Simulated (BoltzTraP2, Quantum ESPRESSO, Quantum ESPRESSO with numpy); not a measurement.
**Strain and the band edges of ZnSe (Stilleite)**

Wanted: volume and shear deformation potentials of ZnSe (Stilleite), with elastic constants from the same runs.

Program: Quantum ESPRESSO 7.5. Level of theory: DFT LDA, scalar-relativistic, plane waves, PseudoDojo norm-conserving pseudopotentials. Results are calculated unless marked as measured.

This is a report of a sequence of runs, with most program output left out.

### 1. Starting point

Symmetry: F-43m, No. 216, cubic system. Conventional cell: a = 5.668 Å, b = 5.668 Å, c = 5.668 Å, α = 90.00°, β = 90.00°, γ = 90.00°. Nearest to Zn lie 4 Se at 2.45 Å. Se has 4 Zn at 2.45 Å nearest. Farther neighbours and most contacts between anions are not listed.

### 2. Ground state

The self-consistent density of the unstrained cell, on which its band runs build.

Contents of scf.in:

```
&control
   calculation = 'scf'
   prefix = 'x'
   outdir = './tmp'
   pseudo_dir = './pseudo'
   tprnfor = .true.
   tstress = .true.
/
&system
   ibrav = 0
   nat = 2
   ntyp = 2
   ecutwfc = 86.0
   occupations = 'fixed'
   nbnd = 20
/
&electrons
   conv_thr = 1.0d-12
   mixing_beta = 0.7
   electron_maxstep = 100
/
ATOMIC_SPECIES
 Zn     65.3800  Zn.upf
 Se     78.9710  Se.upf
CELL_PARAMETERS angstrom
     0.000000000    2.833800000    2.833800000
     2.833800000    0.000000000    2.833800000
     2.833800000    2.833800000    0.000000000
ATOMIC_POSITIONS crystal
 Zn     0.000000000   0.000000000   0.000000000
 Se     0.750000000   0.750000000   0.750000000
K_POINTS automatic
 8 8 8 0 0 0
```

On the command line:

```bash
OMP_NUM_THREADS=1 mpirun -n 8 pw.x -nk 8 -in scf.in > scf.out
```

Wall time 8 s (8 MPI ranks of Arm Neoverse V1, shared host); peak memory 0.08 GiB; 63 s of CPU time.

Numbers from this step:

```yaml
free_energy: -8983.8662 eV
energy_per_atom: -4491.9331 eV
volume_per_atom: 22.76 Å³
pressure: -3.505 GPa
gap_on_the_ground_state_mesh: 1.030 eV
```

At this level the gap is 1.03 eV on the k-mesh of the self-consistent run, which can miss the band edges.

### 3. Effective masses

Central differences along 13 directions give the curvature at each extremum. Two step lengths are used, which the caption names.

Contents of bands.in:

```
&control
  verbosity = 'high'
   calculation = 'bands'
   prefix = 'x'
   outdir = './tmp'
   pseudo_dir = './pseudo'
/
&system
  nbnd = 26
   ibrav = 0
   nat = 2
   ntyp = 2
   ecutwfc = 86.0
   occupations = 'fixed'
/
&electrons
  diago_full_acc = .true.
  diago_thr_init = 1.0d-9
   conv_thr = 1.0d-12
   mixing_beta = 0.7
   electron_maxstep = 100
/
ATOMIC_SPECIES
 Zn     65.3800  Zn.upf
 Se     78.9710  Se.upf
CELL_PARAMETERS angstrom
     0.000000000    2.833800000    2.833800000
     2.833800000    0.000000000    2.833800000
     2.833800000    2.833800000    0.000000000
ATOMIC_POSITIONS crystal
 Zn     0.000000000   0.000000000   0.000000000
 Se     0.750000000   0.750000000   0.750000000
K_POINTS crystal
 106
   0.000000000  0.000000000  0.000000000 1
   0.000000000  0.003608106  0.003608106 1
   0.003608106  0.000000000  0.003608106 1
   0.003608106  0.003608106  0.000000000 1
   0.002551316  0.002551316  0.005102633 1
  -0.002551316  0.002551316  0.000000000 1
   0.002551316  0.005102633  0.002551316 1
  -0.002551316  0.000000000  0.002551316 1
      [... 98 more points cut here ...]
```

On the command line:

```bash
OMP_NUM_THREADS=1 mpirun -n 8 pw.x -nk 8 -in bands.in > bands.out
```

Wall time 15 s (8 MPI ranks); peak memory 0.09 GiB.

Numbers from this step:

- gap: 1.030 eV
- least direct gap at the extrema: 1.030 eV

Principal masses from central differences at 0.008 and 0.03 1/Å; none where several bands meet, where no mass tensor could be fitted or where the gap at the point is too small for a parabola; 0.04 and 0.08 1/Å away from Γ, where the plane-wave count jumps with k. Band extrema:

| band | point | k1 | k2 | k3 | valleys in the zone | degeneracy | E - E_VBM (eV) | direct gap there (eV) | m1 (m_e) | m2 (m_e) | m3 (m_e) | DOS mass of one valley (m_e) | conductivity mass (m_e) | non-parabolicity (1/eV) |
| --- | --- | --- | --- | --- | --- | --- | --- | --- | --- | --- | --- | --- | --- | --- |
| conduction | Γ | 0 | 0 | 0 | 1 | 1 | 1.03 | 1.03 | 0.0784 | 0.0784 | 0.0784 | 0.0784 | 0.0784 | 0.98 |
| valence | Γ | 0 | 0 | 0 | 1 | 3 | 0 | 1.03 | - | - | - | - | - | - |

The refined gap is 1.030 eV, within a few meV of the value on the ground-state mesh. The valence top is threefold here, which spin–orbit coupling would split.

### 4. Ground state of the strained cell: uniform, +1 %

Uniform scaling of the cell gives the volume potentials and the stiffness against it.

The cell differs from the one that the last finished run ended in (a 4.008 → 4.048 Å, b 4.008 → 4.048 Å, c 4.008 → 4.048 Å).

Edit scf.in of step 2 so:

```diff
@@ -17,3 +17,3 @@
 &electrons
-   conv_thr = 1.0d-12
+   conv_thr = 1.0d-10
    mixing_beta = 0.7
@@ -25,5 +25,5 @@
 CELL_PARAMETERS angstrom
-     0.000000000    2.833800000    2.833800000
-     2.833800000    0.000000000    2.833800000
-     2.833800000    2.833800000    0.000000000
+     0.000000000    2.862138000    2.862138000
+     2.862138000    0.000000000    2.862138000
+     2.862138000    2.862138000    0.000000000
 ATOMIC_POSITIONS crystal
@@ -32,2 +32,2 @@
 K_POINTS automatic
- 8 8 8 0 0 0
+ 6 6 6 0 0 0
```

On the command line:

```bash
OMP_NUM_THREADS=1 mpirun -n 8 pw.x -nk 8 -in scf.in > scf.out
```

Run time: 4.1 s. Hardware: 8 MPI ranks; peak memory 0.28 GiB; 32 s of CPU time.

The run ends at a pressure of -5.05 GPa.

### 5. Strained cell: uniform, +1 %

The levels at the band extrema in this cell.

Contents of bands.in:

```
&control
  verbosity = 'high'
   calculation = 'bands'
   prefix = 'x'
   outdir = './tmp'
   pseudo_dir = './pseudo'
/
&system
  nbnd = 26
   ibrav = 0
   nat = 2
   ntyp = 2
   ecutwfc = 86.0
   occupations = 'fixed'
/
&electrons
  diago_full_acc = .true.
  diago_thr_init = 1.0d-9
   conv_thr = 1.0d-10
   mixing_beta = 0.7
   electron_maxstep = 100
/
ATOMIC_SPECIES
 Zn     65.3800  Zn.upf
 Se     78.9710  Se.upf
CELL_PARAMETERS angstrom
     0.000000000    2.862138000    2.862138000
     2.862138000    0.000000000    2.862138000
     2.862138000    2.862138000    0.000000000
ATOMIC_POSITIONS crystal
 Zn     0.000000000   0.000000000   0.000000000
 Se     0.750000000   0.750000000   0.750000000
K_POINTS crystal
 2
   0.000000000  0.000000000  0.000000000 1
   0.000000000  0.000000000  0.000000000 1
```

On the command line:

```bash
OMP_NUM_THREADS=1 mpirun -n 8 pw.x -nk 8 -in bands.in > bands.out
```

Wall time 1.6 s (8 MPI ranks); peak memory 0.28 GiB.

From the highest filled level of the list; bands 1 to 18 are filled. Levels at the listed points:

| k1 | k2 | k3 | band 16 (eV) | band 17 (eV) | band 18 (eV) | band 19 (eV) | band 20 (eV) | band 21 (eV) |
| --- | --- | --- | --- | --- | --- | --- | --- | --- |
| 0 | 0 | 0 | 0 | 0 | 0 | 0.9105 | 5.723 | 5.723 |
| 0 | 0 | 0 | 0 | 0 | 0 | 0.9105 | 5.723 | 5.723 |

### 6. Ground state of the strained cell: uniform, -1 %

The same strain reversed: the difference of the two runs gives the linear term.

The cell differs from the one that the last finished run ended in (a 4.048 → 3.968 Å, b 4.048 → 3.968 Å, c 4.048 → 3.968 Å).

Edit scf.in of step 4 so:

```diff
@@ -25,5 +25,5 @@
 CELL_PARAMETERS angstrom
-     0.000000000    2.862138000    2.862138000
-     2.862138000    0.000000000    2.862138000
-     2.862138000    2.862138000    0.000000000
+     0.000000000    2.805462000    2.805462000
+     2.805462000    0.000000000    2.805462000
+     2.805462000    2.805462000    0.000000000
 ATOMIC_POSITIONS crystal
```

On the command line:

```bash
OMP_NUM_THREADS=1 mpirun -n 8 pw.x -nk 8 -in scf.in > scf.out
```

The job ended after 3.7 s (8 MPI ranks; peak memory 0.28 GiB).

The run ends at a pressure of -1.63 GPa.

### 7. Strained cell: uniform, -1 %

Edit bands.in of step 5 so:

```diff
@@ -26,5 +26,5 @@
 CELL_PARAMETERS angstrom
-     0.000000000    2.862138000    2.862138000
-     2.862138000    0.000000000    2.862138000
-     2.862138000    2.862138000    0.000000000
+     0.000000000    2.805462000    2.805462000
+     2.805462000    0.000000000    2.805462000
+     2.805462000    2.805462000    0.000000000
 ATOMIC_POSITIONS crystal
```

On the command line:

```bash
OMP_NUM_THREADS=1 mpirun -n 8 pw.x -nk 8 -in bands.in > bands.out
```

Wall time 1.5 s (8 MPI ranks); peak memory 0.28 GiB; 12 s of CPU time.

From the highest filled level of the list; bands 1 to 18 are filled. Levels at the listed points:

| k1 | k2 | k3 | band 16 (eV) | band 17 (eV) | band 18 (eV) | band 19 (eV) | band 20 (eV) | band 21 (eV) |
| --- | --- | --- | --- | --- | --- | --- | --- | --- |
| 0 | 0 | 0 | 0 | 0 | 0 | 1.149 | 5.708 | 5.708 |
| 0 | 0 | 0 | 0 | 0 | 0 | 1.149 | 5.708 | 5.708 |

### 8. Ground state of the strained cell: along z, +1 %

A stretch along z lowers the symmetry: it can split degenerate edges and shift valleys on the z axis against those on x and y.

The cell differs from the one that the last finished run ended in (a 3.968 → 4.028 Å, b 3.968 → 4.028 Å, c 3.968 → 4.008 Å, γ 60.0 → 59.7°).

Edit scf.in of step 6 so:

```diff
@@ -25,5 +25,5 @@
 CELL_PARAMETERS angstrom
-     0.000000000    2.805462000    2.805462000
-     2.805462000    0.000000000    2.805462000
-     2.805462000    2.805462000    0.000000000
+     0.000000000    2.833800000    2.862138000
+     2.833800000    0.000000000    2.862138000
+     2.833800000    2.833800000    0.000000000
 ATOMIC_POSITIONS crystal
```

On the command line:

```bash
OMP_NUM_THREADS=1 mpirun -n 8 pw.x -nk 8 -in scf.in > scf.out
```

Wall time 7 s (8 MPI ranks); peak memory 0.28 GiB.

The run ends at a pressure of -4.03 GPa.

### 9. Strained cell: along z, +1 %

Edit bands.in of step 7 so:

```diff
@@ -26,5 +26,5 @@
 CELL_PARAMETERS angstrom
-     0.000000000    2.805462000    2.805462000
-     2.805462000    0.000000000    2.805462000
-     2.805462000    2.805462000    0.000000000
+     0.000000000    2.833800000    2.862138000
+     2.833800000    0.000000000    2.862138000
+     2.833800000    2.833800000    0.000000000
 ATOMIC_POSITIONS crystal
```

On the command line:

```bash
OMP_NUM_THREADS=1 mpirun -n 8 pw.x -nk 8 -in bands.in > bands.out
```

Wall time 1.7 s (8 MPI ranks); peak memory 0.28 GiB; 13 s of CPU time.

From the highest filled level of the list; bands 1 to 18 are filled. Levels at the listed points:

| k1 | k2 | k3 | band 16 (eV) | band 17 (eV) | band 18 (eV) | band 19 (eV) | band 20 (eV) | band 21 (eV) |
| --- | --- | --- | --- | --- | --- | --- | --- | --- |
| 0 | 0 | 0 | -0.0375 | 0 | 0 | 0.9755 | 5.706 | 5.706 |
| 0 | 0 | 0 | -0.0375 | 0 | 0 | 0.9755 | 5.706 | 5.706 |

### 10. Ground state of the strained cell: along z, -1 %

The opposite sign, so that central differences cancel the even orders.

The cell differs from the one that the last finished run ended in (a 4.028 → 3.988 Å, b 4.028 → 3.988 Å, α 60.2 → 59.8°, β 60.2 → 59.8°, γ 59.7 → 60.3°).

Edit scf.in of step 8 so:

```diff
@@ -25,4 +25,4 @@
 CELL_PARAMETERS angstrom
-     0.000000000    2.833800000    2.862138000
-     2.833800000    0.000000000    2.862138000
+     0.000000000    2.833800000    2.805462000
+     2.833800000    0.000000000    2.805462000
      2.833800000    2.833800000    0.000000000
```

On the command line:

```bash
OMP_NUM_THREADS=1 mpirun -n 8 pw.x -nk 8 -in scf.in > scf.out
```

The job ended after 6.5 s (8 MPI ranks; peak memory 0.28 GiB).

The run ends at a pressure of -2.90 GPa.

### 11. Strained cell: along z, -1 %

Edit bands.in of step 9 so:

```diff
@@ -26,4 +26,4 @@
 CELL_PARAMETERS angstrom
-     0.000000000    2.833800000    2.862138000
-     2.833800000    0.000000000    2.862138000
+     0.000000000    2.833800000    2.805462000
+     2.833800000    0.000000000    2.805462000
      2.833800000    2.833800000    0.000000000
```

On the command line:

```bash
OMP_NUM_THREADS=1 mpirun -n 8 pw.x -nk 8 -in bands.in > bands.out
```

Run time: 1.7 s. Hardware: 8 MPI ranks; peak memory 0.28 GiB; 13 s of CPU time.

From the highest filled level of the list; bands 1 to 18 are filled. Levels at the listed points:

| k1 | k2 | k3 | band 16 (eV) | band 17 (eV) | band 18 (eV) | band 19 (eV) | band 20 (eV) | band 21 (eV) |
| --- | --- | --- | --- | --- | --- | --- | --- | --- |
| 0 | 0 | 0 | -0.037 | -0.037 | 0 | 1.043 | 5.688 | 5.692 |
| 0 | 0 | 0 | -0.037 | -0.037 | 0 | 1.043 | 5.688 | 5.692 |

### 12. Ground state of the strained cell: shear along [111], +1 %

A shear along [111] gives the trigonal potential and C44. The ions follow it, since the sublattices can shift against each other.

The cell differs from the one that the last finished run ended in (a 3.988 → 4.048 Å, b 3.988 → 4.048 Å, c 4.008 → 4.048 Å, α 59.8 → 58.7°, β 59.8 → 58.7°, γ 60.3 → 58.7°).

Contents of relax.in:

```
&control
   calculation = 'relax'
   prefix = 'x'
   outdir = './tmp'
   pseudo_dir = './pseudo'
   tprnfor = .true.
   tstress = .true.
   forc_conv_thr = 2.0d-05
   etot_conv_thr = 1.0d-07
   nstep = 40
/
&system
   ibrav = 0
   nat = 2
   ntyp = 2
   ecutwfc = 86.0
   occupations = 'fixed'
   nbnd = 20
/
&electrons
   conv_thr = 1.0d-10
   mixing_beta = 0.7
   electron_maxstep = 100
/
&ions
/
ATOMIC_SPECIES
 Zn     65.3800  Zn.upf
 Se     78.9710  Se.upf
CELL_PARAMETERS angstrom
     0.056676000    2.862138000    2.862138000
     2.862138000    0.056676000    2.862138000
     2.862138000    2.862138000    0.056676000
ATOMIC_POSITIONS crystal
 Zn     0.000000000   0.000000000   0.000000000
 Se     0.750000000   0.750000000   0.750000000
K_POINTS automatic
 6 6 6 0 0 0
```

On the command line:

```bash
OMP_NUM_THREADS=1 mpirun -n 8 pw.x -nk 8 -in relax.in > relax.out
```

Elapsed: 28 s, on 8 MPI ranks; peak memory 0.28 GiB.

The relaxation ends 0.9 meV an atom lower, with a largest force of 1.5e-4 eV/Å.

### 13. Strained cell: shear along [111], +1 %

Edit bands.in of step 11 so:

```diff
@@ -26,8 +26,8 @@
 CELL_PARAMETERS angstrom
-     0.000000000    2.833800000    2.805462000
-     2.833800000    0.000000000    2.805462000
-     2.833800000    2.833800000    0.000000000
+     0.056676000    2.862138000    2.862138000
+     2.862138000    0.056676000    2.862138000
+     2.862138000    2.862138000    0.056676000
 ATOMIC_POSITIONS crystal
- Zn     0.000000000   0.000000000   0.000000000
- Se     0.750000000   0.750000000   0.750000000
+ Zn    -0.001406433  -0.001406433  -0.001406433
+ Se     0.751406433   0.751406433   0.751406433
 K_POINTS crystal
```

On the command line:

```bash
OMP_NUM_THREADS=1 mpirun -n 8 pw.x -nk 8 -in bands.in > bands.out
```

The job ended after 1.8 s (8 MPI ranks; peak memory 0.28 GiB; 13 s of CPU time).

From the highest filled level of the list; bands 1 to 18 are filled. Levels at the listed points:

| k1 | k2 | k3 | band 16 (eV) | band 17 (eV) | band 18 (eV) | band 19 (eV) | band 20 (eV) | band 21 (eV) |
| --- | --- | --- | --- | --- | --- | --- | --- | --- |
| 0 | 0 | 0 | -0.1762 | 0 | 0 | 0.9602 | 5.441 | 5.786 |
| 0 | 0 | 0 | -0.1762 | 0 | 0 | 0.9602 | 5.441 | 5.786 |

### 14. Ground state of the strained cell: shear along [111], -1 %

The cell differs from the one that the last finished run ended in (a 4.048 → 3.968 Å, b 4.048 → 3.968 Å, c 4.048 → 3.968 Å, α 58.7 → 61.3°, β 58.7 → 61.3°, γ 58.7 → 61.3°).

Edit relax.in of step 12 so:

```diff
@@ -30,5 +30,5 @@
 CELL_PARAMETERS angstrom
-     0.056676000    2.862138000    2.862138000
-     2.862138000    0.056676000    2.862138000
-     2.862138000    2.862138000    0.056676000
+    -0.056676000    2.805462000    2.805462000
+     2.805462000   -0.056676000    2.805462000
+     2.805462000    2.805462000   -0.056676000
 ATOMIC_POSITIONS crystal
```

On the command line:

```bash
OMP_NUM_THREADS=1 mpirun -n 8 pw.x -nk 8 -in relax.in > relax.out
```

The job ended after 28 s (8 MPI ranks; peak memory 0.28 GiB; 3.7 min of CPU time).

The relaxation ends 1.3 meV an atom lower, with a largest force of 3.2e-5 eV/Å.

### 15. Strained cell: shear along [111], -1 %

Edit bands.in of step 13 so:

```diff
@@ -26,8 +26,8 @@
 CELL_PARAMETERS angstrom
-     0.056676000    2.862138000    2.862138000
-     2.862138000    0.056676000    2.862138000
-     2.862138000    2.862138000    0.056676000
+    -0.056676000    2.805462000    2.805462000
+     2.805462000   -0.056676000    2.805462000
+     2.805462000    2.805462000   -0.056676000
 ATOMIC_POSITIONS crystal
- Zn    -0.001406433  -0.001406433  -0.001406433
- Se     0.751406433   0.751406433   0.751406433
+ Zn     0.001565188   0.001565188   0.001565188
+ Se     0.748434812   0.748434812   0.748434812
 K_POINTS crystal
```

On the command line:

```bash
OMP_NUM_THREADS=1 mpirun -n 8 pw.x -nk 8 -in bands.in > bands.out
```

It took 1.8 s on 8 MPI ranks; peak memory 0.28 GiB; 14 s of CPU time.

From the highest filled level of the list; bands 1 to 18 are filled. Levels at the listed points:

| k1 | k2 | k3 | band 16 (eV) | band 17 (eV) | band 18 (eV) | band 19 (eV) | band 20 (eV) | band 21 (eV) |
| --- | --- | --- | --- | --- | --- | --- | --- | --- |
| 0 | 0 | 0 | -0.1504 | -0.1504 | 0 | 0.9214 | 5.503 | 5.503 |
| 0 | 0 | 0 | -0.1504 | -0.1504 | 0 | 0.9214 | 5.503 | 5.503 |

### 16. Deformation potentials

Levels of different cells share no zero. Differences between bands need none; single edges are taken against the potential at the nuclei and a deep semicore band.

This step: DFT LDA, scalar-relativistic, plane waves, PseudoDojo norm-conserving pseudopotentials (Quantum ESPRESSO with numpy post-processing).

This step gave:

```yaml
bulk_modulus: 57 GPa
conduction_volume_potential: -6.286 eV, from the deepest semicore band
valence_volume_potential: -2.308 eV, from the deepest semicore band
c11: 85.6 GPa
c12: 42.5 GPa
c44: 41.1 GPa
shear_deformation_potential_b: -1.241 eV (Bir-Pikus, valence band at Γ)
shear_deformation_potential_d: -3.143 eV (Bir-Pikus, valence band at Γ)
effective_acoustic_potentials: 6.29, 5 eV, electrons and holes, as the scattering model takes them: the volume part, with a shear part where a uniaxial potential or b and d were obtained; below cubic symmetry the r.m.s. over the strain directions that were run, each counted once
volume_deformation_potential_of_the_gap: -3.978 eV, dE_gap/dlnV
pressure_coefficient_of_the_gap: 69.8 meV/GPa
```

Central differences at +-0.01; hydro per unit volume strain; trig: xy = yz = xz; mean over a degenerate set; potential at the nuclei: smooth potential under a Gaussian of 0.2 Å, mean over atoms; neither reference gives absolute potentials. Deformation, by row:

| strain | band | point | kx (Å⁻¹) | ky (Å⁻¹) | kz (Å⁻¹) | dE/d(strain), from the electrostatic potential at the nuclei (eV) | the same from the deepest semicore band (eV) | lowest branch less the mean (eV) | highest branch less the mean (eV) |
| --- | --- | --- | --- | --- | --- | --- | --- | --- | --- |
| hydro | conduction | Γ | 0 | 0 | 0 | -6.153 | -6.286 | - | - |
| hydro | valence | Γ | 0 | 0 | 0 | -2.175 | -2.308 | 0 | 0 |
| zz | conduction | Γ | 0 | 0 | 0 | -6.153 | -6.286 | - | - |
| zz | valence | Γ | 0 | 0 | 0 | -2.174 | -2.307 | -2.482 | 1.241 |
| trig | conduction | Γ | 0 | 0 | 0 | -0.108 | -0.106 | - | - |
| trig | valence | Γ | 0 | 0 | 0 | 0.028 | 0.03 | -10.89 | 5.444 |

One per cent more volume, by uniform scaling, moves the gap of 1.03 eV by -40 meV.

### 17. What came out

```json
{
  "bulk modulus": "57 GPa",
  "conduction volume potential": "-6.286 eV, from the deepest semicore band",
  "valence volume potential": "-2.308 eV, from the deepest semicore band",
  "C11": "85.6 GPa",
  "C12": "42.5 GPa",
  "C44": "41.1 GPa",
  "shear deformation potential b": "-1.241 eV (Bir-Pikus, valence band at Γ)",
  "shear deformation potential d": "-3.143 eV (Bir-Pikus, valence band at Γ)",
  "effective acoustic potentials": "6.29, 5 eV, electrons and holes, as the scattering model takes them: the volume part, with a shear part where a uniaxial potential or b and d were obtained; below cubic symmetry the r.m.s. over the strain directions that were run, each counted once",
  "volume deformation potential of the gap": "-3.978 eV, dE_gap/dlnV",
  "pressure coefficient of the gap": "69.8 meV/GPa"
}
```

**Reading.** The gap changes by -3.98 eV per unit of uniform volume strain, and by 70 meV per GPa of hydrostatic pressure. Uniform shrinking of the cell opens the gap. Differences between bands need no reference. Shifts of a single edge depend on the reference, and neither one used here is absolute. Spin–orbit coupling is left out, which can shift and split bands of the heavier elements.

[Launcher and loader lines and one remark on files are left out of these logs.]

[Logs are printed without paths, hosts, clocks, repeated set-up lines and the standing remarks that a program may print on its own settings, such as how far it seeks lower states.]

[Hosts, paths, dates, database ids (printed as entryN), source tags and the programs' standing remarks are cut or masked in the printed files.]
